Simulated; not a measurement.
# The vacancy V_F (site 2) in YF3 (Pnma) at charge −1, part 2 of 2

Aim: the structure, spin and electronic states of V_F (site 2) in YF3 (Pnma) with charge −1. The model is a cell of 64 host atoms with 1 F taken out.

Plane-wave PAW DFT, PBEsol; relaxation and single points of a defect supercell at fixed charge in a uniform background.

So far: The starting structure; Relaxation, PBEsol.

### Step 3. Levels and charges at this geometry

Level of this step: plane-wave PAW DFT, PBEsol; single point of a charged defect supercell on the structure relaxed with PBEsol.

The relaxed structure is kept and the sampling changed to a 2×2×2 shifted mesh. This run also reports how far each state near the gap is spread.

The sampling is now a 2×2×2 shifted mesh.

The input, qm1.point/input.yaml:

```yaml
crystal:
  checkpoint: "../qm1.relax.run"
  host: checkpoint
total_charge: -1
basis:
  ecutwfc: 420
  xc_grid: 2
hamiltonian:
  xc: pbesol
kpoints:
  mp_grid: { grid: [2, 2, 2], shift: [0.5, 0.5, 0.5] }
scf:
  occupations: { method: fermi_dirac, width: 0.01 }
  max_iter: 80
output:
  forces: true
  eigenvalues: true
  charged_corrections:
    epsilon: [2.82, 2.74, 2.68]
    static_epsilon: [10.04, 9.91, 15.72]
    defect_position: [0.614242, 0.448697, 0.690678]
  eigenstates: { localisation: true }
  populations: true
  band_densities: [{ bands: [v1, v1] }, { bands: [c1, c1] }]
  write_density: true
  write_potential: true
  volumetric_format: npy
checkpoint:
  read: "../qm1.relax.run"
  write: "../qm1.point.run"
  compress: false
  write_wavefunctions: false
  write_every: 100000
```

Started as:

```bash
dft run input.yaml --threads 4 --pin off --max-ram 6594MiB --backend cpu --events-out ev --progress --plain --runs-dir out
```

Numbers of over 12 decimals in the logs are rounded to 6 here.

Output:

```text
[...]
crystal.checkpoint: the structure is that of <dir>, a `relax` run, at its step 8: its result, under pbesol at a charge of -1 e; 63 atoms read, 0 with a starting moment; crystal.structure_sha256 for this input is
[...]
Crystal: 63 atoms, lattice volume = 756.720 Å³
Basis set: ecut = 420 eV, 14795 PW (Γ), exchange–correlation on 128×128×120 points (8 copies of the dense FFT grid, shifted against one another)
Bands: 316, of which v1, the nominal top of the filled ones, is band 253 counted from 1 (252 counted from 0)
Symmetry: 1 space group operations
[...]
k-points: 4 of 8 (time reversal used)
[...]
iter 1 solved again at ethr=1.46e-6 eV; its pass at ethr=3.10e-3 eV (dr2=7.37e-3 eV) is discarded
[...]
SCF iter   7: F=-98458.297700 eV  HF=-98458.297700 eV  |F-HF|=9.04e-9  |Δ(HF+E_count)|=   1.67e-9  Δρ=2.28e-6  dr2=2.54e-8  ethr=1.98e-11  ⟨swp⟩=10.8  Hψ=7119  notcnv=0
SCF 1 converged in 7 iterations: F = -98458.297700 eV  dr2 = 2.54e-8
[...]
SCF converged after 7 iterations
Free energy (F): -98458.297700 eV
[...]
Internal energy: -98458.297700 eV  (E = F + TS)
E sigma→0 (E₀):  -98458.297700 eV
Fermi energy:    12.405004 eV
[...]
--- Forces (eV/Å), atoms counted from 1 ---
  atom   1  Y      0.01316845     0.01314380     0.00769910
  atom   2  Y     -0.01253783    -0.00546760     0.02434508
  [... 19 atoms left out ...]
  atom  22  F      0.02531690     0.02304096    -0.04475291
  [... 5 atoms left out ...]
  atom  28  F     -0.00586260    -0.03697839    -0.02607519
  [... 7 atoms left out ...]
  atom  36  Y      0.02027327    -0.04164259    -0.00651991
  atom  37  Y      0.01542872     0.06283678    -0.01511956
  [... 2 atoms left out ...]
  atom  40  Y     -0.09322783     0.02003286     0.03157094
  [... 1 atom left out ...]
  atom  42  F      0.00480348     0.01406116     0.01528261
  [... 4 atoms left out ...]
  atom  47  F     -0.02897371    -0.02662036     0.02206726
  [... 2 atoms left out ...]
  atom  50  F      0.02079442     0.00742280     0.01805532
  atom  51  F     -0.02345459    -0.01551809    -0.03177810
  [... 7 atoms left out ...]
  atom  59  F      0.02418148     0.00306008     0.02385349
  [... 4 atoms left out ...]
  max |Σ_I F_I| component: 4.11e-5 eV/Å
[...]
F Makov-Payne    = n/a  (the rows are of the electrons' constant alone; dft place-levels tells what screens the charge)
[...]
--- Band table (eV) ---
[...]
[... further k-points left out ...]
--- Löwdin populations: 63 sites ---
  site symbol       q [e]
     0      Y      9.6504
     1      Y      9.6520
  [... 19 atoms left out ...]
    21      F      7.4396
  [... 5 atoms left out ...]
    27      F      7.4152
  [... 7 atoms left out ...]
    35      Y      9.9156
    36      Y      9.8903
  [... 2 atoms left out ...]
    39      Y      9.8831
  [... 1 atom left out ...]
    41      F      7.4084
  [... 4 atoms left out ...]
    46      F      7.4039
  [... 2 atoms left out ...]
    49      F      7.4297
    50      F      7.4412
  [... 7 atoms left out ...]
    58      F      7.4040
  [... 4 atoms left out ...]
  spilling = 0.002849 (of n_electrons = 506.000000)
--- Band densities, each state counted as filled ---
  window                                       electrons  max residual (eV)  cut levels
  bands: [v1, v1]                               2.000000            8.8e-10           0
  bands: [c1, c1]                               2.000000             2.0e-4           0
```

It took 39 s on 4 threads of Intel Xeon Platinum 8375C at 2.90GHz (Ice Lake), shared host; peak memory 4.3 GiB.

In the SCF lines HF is the Harris–Foulkes energy and dr2 the Hartree energy of the density residual, in eV; the loop may stop once dr2 is under the threshold and the program's other checks hold. Hψ counts applications of the Hamiltonian.

Under PBEsol at a 2×2×2 shifted mesh the largest force component on this structure is 0.09 eV/Å.

States next to the filling edge at the first k-point, on the run's own zero (eigenstates.tsv). The participation number counts the atoms that a state is spread over, of 63; bands count from 0.

| spin | band | energy (eV) | occupation | participation | largest share on | share |
| --- | --- | --- | --- | --- | --- | --- |
| both | 247 | 5.323 | 2.00 | 27.9 | F54 | 0.06 |
| both | 248 | 5.339 | 2.00 | 22.9 | F19 | 0.10 |
| both | 249 | 5.353 | 2.00 | 26.8 | F20 | 0.07 |
| both | 250 | 5.391 | 2.00 | 11.0 | F49 | 0.25 |
| both | 251 | 5.459 | 2.00 | 4.3 | F18 | 0.46 |
| both | 252 | 11.584 | 2.00 | 8.2 | Y36 | 0.20 |
| both | 253 | 13.229 | 0.00 | 10.4 | Y8 | 0.26 |
| both | 254 | 13.420 | 0.00 | 22.9 | Y38 | 0.09 |
| both | 255 | 13.459 | 0.00 | 23.2 | Y7 | 0.12 |
| both | 256 | 13.490 | 0.00 | 28.8 | Y35 | 0.07 |
| both | 257 | 13.543 | 0.00 | 29.3 | Y2 | 0.07 |

Under PBEsol at the first k-point of a 2×2×2 shifted mesh, the highest filled state is spread over 8 of 63 atoms, and the lowest empty one, 1.64 eV above it, is spread over 10 of 63 atoms.

Valence electrons by atom (Löwdin), nearest atoms first, with the excess over far atoms of the same element, which can also hold differences between inequivalent host sites (the log counts sites from 0):

```csv
atom,distance from the centre (Å),electrons,excess
Y37,2.17,9.890,0.240
Y40,2.18,9.883,0.233
Y36,2.20,9.916,0.265
F47,2.51,7.404,-0.031
F22,2.56,7.440,0.004
F28,2.57,7.415,-0.020
F42,2.61,7.408,-0.027
F59,2.64,7.404,-0.031
```

Smooth density of the highest filled band in the ab plane at fractional z = 0.689, through the centre, with atoms of Y and F within 0.45 Å of it.

Ten steps, logarithmic in the rise over the least value, from '_' (0.00 Å⁻³) to '@' (0.15 Å⁻³), each cell a mean:
```
______..____________________________________________
____________________________________________________
__________________________......____________________
________________________::====--..__________________
______________________..==**##++::__________________
______________________..==##%%**......____..::....__
________________________::++**++**++--__..----::..__
______________________::++****####++--::::**==::..__
______________________..--++==++==--..--****--..____
______________________..--++##%%%%##++--++**::______
______________________--++##@@@@@@@@##**::....______
____________________..==**%%@@@@@@@@@@##++..__..____
____________________..==##%%@@@@@@@@@@%%**::__..____
__________________..__--##%%@@@@@@@@@@%%**::....____
________________..::--::**%%@@@@@@@@%%##++::....____
__________________::++====##%%%%%%%%##**==..________
____________________--++==--**********++--..________
____________________..--==::::========--::..________
....__________________..::..____..........__________
..____________::--..__________..==::________________
____....______::==::__________::++==..______________
______________..____________..--::__________________
______________________________..____________________
____________________________________________________
```
Columns run along a (9.3 Å), rows up along b (9.3 Å). Atoms in or near the plane, at fractional coordinates: Y at (0.06, 0.19), Y at (0.56, 0.68), F at (0.30, 0.14), F at (0.81, 0.64), F at (0.11, 0.64), F at (0.62, 0.13), F at (0.11, 0.95).

Smooth density of the lowest empty band in the ab plane at fractional z = 0.689, through the centre, with atoms of Y and F within 0.45 Å of it.

Ten steps, logarithmic in the rise over the least value, from '0' (0.000 Å⁻³) to '9' (0.076 Å⁻³), each cell a mean:
```
00232000000000000001112110
00121000000000000000123320
00000001100000000000123321
21000000000121000000012222
31000000002454211000012465
20000000003578631000124665
10000000013689841110023554
10110000002467764421332332
00230000000147974423883111
00010000001368973322673000
00000110002467763222221000
00001111113567653124443100
00001111113567654114553100
00001110113677764212442000
00000000113688865311210100
00010000134488865321101100
11221000246656654321000001
33442100246752333210000012
34432000025542011000000002
43442001112321012100000002
32554112310110023200000002
11343211100000001000000001
00011100000000000001100000
00010000000000000011110000
```
Columns run along a (9.3 Å), rows up along b (9.3 Å). Atoms in or near the plane, at fractional coordinates: Y at (0.06, 0.19), Y at (0.56, 0.68), F at (0.30, 0.14), F at (0.81, 0.64), F at (0.11, 0.64), F at (0.62, 0.13), F at (0.11, 0.95).

Electrostatic potential energy in the ab plane at fractional z = 0.689, through the centre, with atoms of Y and F within 0.45 Å of it. With pseudopotentials it is smooth inside the atoms' cores, unlike the true potential.

Values in eV, 13 rows by 16 columns, each cell a mean:
```
  7 -30 -29   7   8   8  10  13  14  14  14  13  13  11   9   9
  4   0   0  11  10   9  10  12  12  12  13  13  12   7  -3  -6
 -1   9  13  13  13  12  11   7   0  -1   7  11  11   5 -11 -19
  6   3   6  14  14  13  10  -5 -32 -34 -13   8   2   1   4   1
  9 -28 -27  10  14  14  11  -2 -31 -35 -15   4 -28 -30   6  12
 13   2  -1  12  13  13  12   9   2   0   7  10   1  -2  12  13
 14  14  13  13  13  12  12  12  13  14  14  12   9   8  11  13
 13  13  13  13  12  10   4   2   9  13  14  12   8   7  10  12
  7   7  10  12  12   6 -11 -22  -4  10  14  13  11  10  10   9
-23 -26  -5   9  11   8  -3 -11  -1   9  13  14  14  13  10   1
-36 -37 -21   4 -16 -14   8   8   8 -12 -11  12  14  13  10  -5
-11 -18  -3   6 -21 -23   9  13  11 -19 -23   9  13  14  12   6
  9  -2   1  10   9   9  12  13  14  12  11  12  13  13  13  11
```
Columns run along a (9.3 Å; values clipped at the 3rd and 97th percentile), rows up along b (9.3 Å). Atoms in or near the plane, at fractional coordinates: Y at (0.06, 0.19), Y at (0.56, 0.68), F at (0.30, 0.14), F at (0.81, 0.64), F at (0.11, 0.64), F at (0.62, 0.13), F at (0.11, 0.95).

From the caveats of place-levels on the PBEsol run of this state at a 2×2×2 shifted mesh, each cut to its opening words:

- charge −1: how wide its charge is, is not read beside other atoms or cores, and a band state would take no correction
- charge −1: its displacements don't fall off away from the defect: farther atoms stand 0.028 Å off the host's places

### Step 4. Results

| Property | Result |
| --- | --- |
| charge | −1 |
| total moment | none, the run has no spin polarisation |
| energy gained in the first finished relaxation of this state as set up | 1.56 eV, from the randomly displaced start |
| largest displacement from the ideal sites | 0.14 Å |
| atoms nearest to the centre | Y 2.17, Y 2.18, Y 2.20, F 2.51, F 2.56, F 2.57, F 2.61 Å |
| correction by place-levels, image charge and alignment (PBEsol) | 0.28 eV |
| highest filled state at the first k-point | spread over 8 of 63 atoms |
| lowest empty state at the first k-point | 1.64 eV above it, spread over 10 of 63 atoms |

**Reading.** At charge −1 the cell relaxes by 1.56 eV from its start (a figure that depends in part on that start) in its first finished relaxation; after the last one (PBEsol) atoms stand up to 0.14 Å from the ideal sites; at the first k-point the highest filled state is spread over 8 of 63 atoms and the lowest empty one lies 1.64 eV above it. place-levels (PBEsol) holds charge −1 at 0 μB, and puts (0/−1) at 6.56 eV above the valence top, with a gap of 7.89 eV. The energy fell by 1.560 eV from the randomly displaced start; against the sites as typed, F54 ends farthest off, by 0.14 Å, once the mean shift is taken out. Limits: the images are only 8.7 Å apart; PBEsol makes the gap too small and tends to spread out bound carriers.

[Logs are printed without paths, hosts, clocks, repeated set-up lines and the standing remarks that a program may print on its own settings, such as how far it seeks lower states.]

[Hosts, paths, dates, database ids (printed as entryN), source tags and the programs' standing remarks are cut or masked in the printed files.]

[A defect's name tells the site on which it was built; relaxed atoms can leave that site.]

[For some hosts the program warned that the k-mesh of the response run may be too coarse for force constants and the static dielectric constant; such warnings are not shown here.]
